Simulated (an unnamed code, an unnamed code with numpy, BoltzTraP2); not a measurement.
## AcBr3: Seebeck coefficient, 400 K against p-type doping, fitted and tested on a withheld row

The database entry behind the starting cell is an old determination (1948), so it need not match the best structure at ambient conditions.

System: AcBr3, 2 Ac and 6 Br in the cell, space group P6_3/m. Cell as run: a = 8.070, b = 8.070, c = 4.690 Å, angles 90.0, 90.0, 120.0°, 8 atoms. From the study “AcBr3: band edges, effective masses and transport”.

Method: DFT PBEsol, scalar-relativistic, plane waves, PAW (unnamed code). Settings shared by all rows: cutoff 590 eV, Gaussian occupations. Semilocal functionals usually give gaps that are too small, and light masses that are too light along with them. Spin–orbit coupling is left out, which can shift and split bands of the heavier elements.

Boltzmann transport in rigid bands with a constant relaxation time, without phonon drag. Mean of the diagonal.

Computed values, one withheld:

| p-type doping (cm⁻³) | Seebeck coefficient, 400 K (μV/K) |
| --- | --- |
| 1.000e17 | 948.9 |
| 1.000e18 | 750.5 |
| 3.000e18 | ? |
| 1.000e19 | 552.2 |
| 3.000e19 | 457.8 |
| 1.000e20 | 355.1 |
| 3.000e20 | 263.3 |
| 1.000e21 | 170.0 |

Q: Fit the rows given and predict the Seebeck coefficient, 400 K at p-type doping = 3.000e18 cm⁻³.

**Law.** For a non-degenerate semiconductor the Seebeck coefficient moves by (k/e) ln 10 = 198 μV/K for each decade of carriers, a straight line in log10 n. Only rows with |S| over 200 μV/K (a picked bound, near the onset of degeneracy) and past any maximum of |S| are used. In symbols, S = c0 + c1 log10 n, with Seebeck coefficient, 400 K in μV/K.

**Fit.** Least squares on 6 rows: the means are 18.9923 for log10 n and 554.633 for the value; the sums about the means are Sxx = 8.40871 and Sxy = -1660.42. So c1 = Sxy/Sxx = -197.465 and c0 = 554.633 − c1 × 18.9923 = 4304.95.

| p-type doping (cm⁻³) | log10 n | computed | fit | computed − fit |
| --- | --- | --- | --- | --- |
| 1.000e17 | 17 | 948.9 | 948.04 | 0.86 |
| 1.000e18 | 18 | 750.5 | 750.58 | -0.08 |
| 1.000e19 | 19 | 552.2 | 553.11 | -0.91 |
| 3.000e19 | 19.477 | 457.8 | 458.92 | -1.12 |
| 1.000e20 | 20 | 355.1 | 355.65 | -0.55 |
| 3.000e20 | 20.477 | 263.3 | 261.46 | 1.84 |

The slope is -197 μV/K a decade, 100 % of the non-degenerate 198.

**Prediction.** At p-type doping = 3.000e18 cm⁻³, log10 n = 18.477, so the law predicts 656.39 μV/K. The computed value is 655.9 μV/K, 0.49 below the prediction (0.1 % of it). The row lies between fitted rows, so this is an interpolation. The miss is smaller than the rms residual of the fit, 1.04.

Wall times in the study that this comes from, which may hold more runs than are used here (unnamed code, PBEsol, AcBr3, 8 atoms, cutoff 590 eV), all on 4 threads of Arm Neoverse V2, shared host:

| run | k-mesh | dense mesh | wall time |
| --- | --- | --- | --- |
| SCF | 3×3×4 | – | 5.5 s |
| relaxation of atoms | 3×3×6 | – | 24 s |
| SCF, dense-mesh levels and bands, from a saved state | 3×3×6 | 6×6×8 | 30 s |
| SCF and states at listed k-points, from a saved state | 3×3×6 | – | 56 s |

Each time is that of one step. Some steps read the files of earlier runs, which need not all be listed here.

[Hosts, paths, dates, database ids (printed as entryN), source tags and the programs' standing remarks are cut or masked in the printed files.]
